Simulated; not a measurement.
# MgB2C2 (Pnnm):V_C-H, thermodynamic levels from a 80-atom cell, part 3 of 3

Aim: at which Fermi levels does V_C-H in MgB2C2 (Pnnm) change its charge? The model is a cell of 80 host atoms with 1 C taken out and 1 H put in.

Place-levels on PBEsol runs: charge-transition levels and formation energies with image-charge correction and potential alignment at the atomic sites.

So far. Step 3 (Levels against the band edges, PBEsol): Under PBEsol the gap is 1.29 eV, (+4/+3) -0.07 (outside the gap) (with band filling), (+3/+2) -0.15 (outside the gap), (+2/+1) -0.42 (outside the gap), (+1/0) 0.88 eV.

**4. Placing the levels, r2SCAN**

Level of this step: place-levels on r2SCAN runs: charge-transition levels and formation energies with image-charge correction and potential alignment at the atomic sites.

r2SCAN on the same structure is run to see how far the result rests on the functional, though not on the errors that semilocal functionals share.

File qp1.r2scan/input.yaml:

```yaml
crystal:
  checkpoint: "../qp1.relax.run"
  host: checkpoint
total_charge: 1
basis:
  ecutwfc: 500
  xc_grid: 2
hamiltonian:
  xc: r2scan
kpoints:
  mp_grid: { grid: [1, 1, 1] }
scf:
  occupations: { method: fermi_dirac, width: 0.01 }
  max_iter: 80
output:
  forces: true
  eigenvalues: true
  charged_corrections:
    epsilon: [10.49, 6.47, 9.37]
    static_epsilon: [15.98, 10.31, 13.23]
    defect_position: [0.497092, 0.282568, 0.625]
checkpoint:
  write: "../qp1.r2scan.run"
  compress: false
  write_wavefunctions: false
  write_every: 100000
```

Elapsed: 9.3 s, on 4 threads of Intel Xeon Platinum 8375C at 2.90GHz (Ice Lake), shared host; peak memory 1.3 GiB.

File levels.r2scan.yaml:

```yaml
host:
  run: host.r2scan.run
states: [q0_M1.r2scan.run, qp1.r2scan.run, qp1_M2.r2scan.run, qp2_M1.r2scan.run, qp3.r2scan.run, qp3_M2.r2scan.run, qp4_M1.r2scan.run]
geometry_from:
  q0_M1.r2scan.run: q0_M1.relax.run
  qp1.r2scan.run: qp1.relax.run
  qp1_M2.r2scan.run: qp1_M2.relax.run
  qp2_M1.r2scan.run: qp2_M1.relax.run
  qp3.r2scan.run: qp3.relax.run
  qp3_M2.r2scan.run: qp3_M2.relax.run
  qp4_M1.r2scan.run: qp4_M1.relax.run
  host.r2scan.run: host.relax.run
chemical_potentials:
  C:
    energy: -251.555749
    dataset: <sha256 of the dataset>
  H:
    energy: -15.945667
    dataset: "<sha256 of the dataset>"
```

Run with:

```bash
dft place-levels levels.r2scan.yaml -- --threads 4 --pin off --max-ram 6594MiB
```

Numbers of over 12 decimals in the logs are rounded to 6 here.

Output:

```text
[...]
(+3/+2) 0.082 eV beneath the valence edge, in the valence band; not on the lower envelope
(+2/+1) 0.220 eV beneath the valence edge, in the valence band; not on the lower envelope
(+1/0) 0.982 eV above the valence edge, 0.630 eV under the conduction edge
[...]
formation energy of charge +4: +3.475 eV with the Fermi level at the valence edge
formation energy of charge +3: +3.376 eV with the Fermi level at the valence edge
formation energy of charge +2: +3.293 eV with the Fermi level at the valence edge
formation energy of charge +1: +3.073 eV with the Fermi level at the valence edge
formation energy of charge 0: +4.055 eV with the Fermi level at the valence edge
  edges by r2scan of host.levels_from (<dir>), its mesh sampled to repeats of 8.53 Å (the valence edge +0.000 eV and the conduction edge -0.016 eV from those of the host's own run), gap 1.612 eV; the host is sampled to repeats of 8.53 Å
[... the lines on each state left out ...]
```

The job ended after 40 s (4 threads).

Under r2SCAN the gap is 1.61 eV, (+4/+3) -0.10 (outside the gap) (with band filling), (+3/+2) -0.08 (outside the gap), (+2/+1) -0.22 (outside the gap), (+1/0) 0.98 eV; the stage before (PBEsol) gave a gap of 1.29 eV and levels within 0.20 eV of these.

**5. Placing the levels, LDA**

LDA on the same structure is run to see how far the result rests on the functional, though not on the errors that semilocal functionals share.

qp1.lda/input.yaml, as its differences from qp1.r2scan/input.yaml of step 4:

```diff
@@ -5,6 +5,6 @@
 basis:
-  ecutwfc: 500
+  ecutwfc: 420
   xc_grid: 2
 hamiltonian:
-  xc: r2scan
+  xc: lda
 kpoints:
@@ -22,3 +22,3 @@
 checkpoint:
-  write: "../qp1.r2scan.run"
+  write: "../qp1.lda.run"
   compress: false
```

It took 3.4 s on 4 threads; peak memory 0.92 GiB.

File levels.lda.yaml:

```yaml
host:
  run: host.lda.run
states: [q0_M1.lda.run, qp1.lda.run, qp1_M2.lda.run, qp2_M1.lda.run, qp3.lda.run, qp3_M2.lda.run, qp4_M1.lda.run]
geometry_from:
  q0_M1.lda.run: q0_M1.relax.run
  qp1.lda.run: qp1.relax.run
  qp1_M2.lda.run: qp1_M2.relax.run
  qp2_M1.lda.run: qp2_M1.relax.run
  qp3.lda.run: qp3.relax.run
  qp3_M2.lda.run: qp3_M2.relax.run
  qp4_M1.lda.run: qp4_M1.relax.run
  host.lda.run: host.relax.run
chemical_potentials:
  C:
    energy: -242.992617
    dataset: <sha256 of the dataset>
  H:
    energy: -15.478237
    dataset: "<sha256 of the dataset>"
```

Run with:

```bash
dft place-levels levels.lda.yaml -- --threads 4 --pin off --max-ram 6594MiB
```

Output:

```text
[...]
(+3/+2) 0.136 eV beneath the valence edge, in the valence band; not on the lower envelope
(+2/+1) 0.230 eV beneath the valence edge, in the valence band; not on the lower envelope
(+1/0) 0.879 eV above the valence edge, 0.419 eV under the conduction edge
[...]
formation energy of charge +4: +3.047 eV with the Fermi level at the valence edge
formation energy of charge +3: +2.965 eV with the Fermi level at the valence edge
formation energy of charge +2: +2.829 eV with the Fermi level at the valence edge
formation energy of charge +1: +2.599 eV with the Fermi level at the valence edge
formation energy of charge 0: +3.478 eV with the Fermi level at the valence edge
  edges by lda of host.levels_from (<dir>), its mesh sampled to repeats of 8.53 Å (the valence edge -0.000 eV and the conduction edge -0.012 eV from those of the host's own run), gap 1.299 eV; the host is sampled to repeats of 8.53 Å
[... the lines on each state left out ...]
```

The job ended after 25 s (4 threads).

Under LDA the gap is 1.30 eV, (+4/+3) -0.08 (outside the gap) (with band filling), (+3/+2) -0.14 (outside the gap), (+2/+1) -0.23 (outside the gap), (+1/0) 0.88 eV; the stage before (r2SCAN) gave a gap of 1.61 eV and levels within 0.10 eV of these.

**6. Side by side**

Levels between neighbouring charges, in eV above each run's own valence top:

```tsv
	gap (eV)	(+4/+3)	(+3/+2)	(+2/+1)	(+1/0)	CPU time a state at this stage (restarts are quicker than cold starts)
PBEsol, zone centre alone	1.29	-0.07	-0.15	-0.42	0.88	33 s
r2SCAN on PBEsol structures, zone centre alone	1.61	-0.10	-0.08	-0.22	0.98	75 s
LDA on PBEsol structures, zone centre alone	1.30	-0.08	-0.14	-0.23	0.88	29 s
```

**7. What came out**

```
gap of the host                                                             : 1.29 eV (PBEsol)
level (plus 4/plus 3)                                                       : 0.07 eV below the valence top, not a change between lowest states (-0.45 eV above the valence top without the band-filling term)
level (plus 3/plus 2)                                                       : 0.15 eV below the valence top, not a change between lowest states
level (plus 2/plus 1)                                                       : 0.42 eV below the valence top, not a change between lowest states
level (plus 1/0)                                                            : 0.88 eV above the valence top
lowest of the charges placed, just above the valence top (0.02 eV)          : +1
lowest of the charges placed, just below the conduction bottom (0.02 eV)    : 0
lowest formation energy at mid-gap of the charges run, elemental references : 3.27 eV
```

What this shows: Of the charges placed (0, +1, +2, +3 and +4), the lowest changes at 0.88 eV (+1/0) above the valence top, in a gap of 1.29 eV. Charges below 0 were not placed, so these runs say nothing of levels that involve them. States placed: +4 at 1 μB; +3 at 0 μB and 2 μB; +2 at 1 μB; +1 at 0 μB and 2 μB; 0 at 1 μB. Other spin states or structures, where not listed, weren't placed. The program finds carriers beyond a band edge of the host and adds a band-filling term at charge +4 (-0.38 eV); steps to such a charge show no bound level, and a defect level inside a band would be read the same way. H is taken at its element; compounds, which aren't counted here, bound the chemical potentials and would shift these formation energies. Limits: sampling at the zone centre alone can move energies of charged and open-shell states by tenths of an eV or more in cells of this size; the images are only 8.5 Å apart; PBEsol makes the gap too small and tends to spread out bound carriers.

[Logs are printed without paths, hosts, clocks, repeated set-up lines and the standing remarks that a program may print on its own settings, such as how far it seeks lower states.]

[Hosts, paths, dates, database ids (printed as entryN), source tags and the programs' standing remarks are cut or masked in the printed files.]

[Where a table of states has a column of steps, it counts the stored structures, which are thinned; the runs took as many ionic steps or more.]

[A defect's name tells the site on which it was built; relaxed atoms can leave that site.]

[For some hosts the program warned that the k-mesh of the response run may be too coarse for force constants and the static dielectric constant; such warnings are not shown here.]
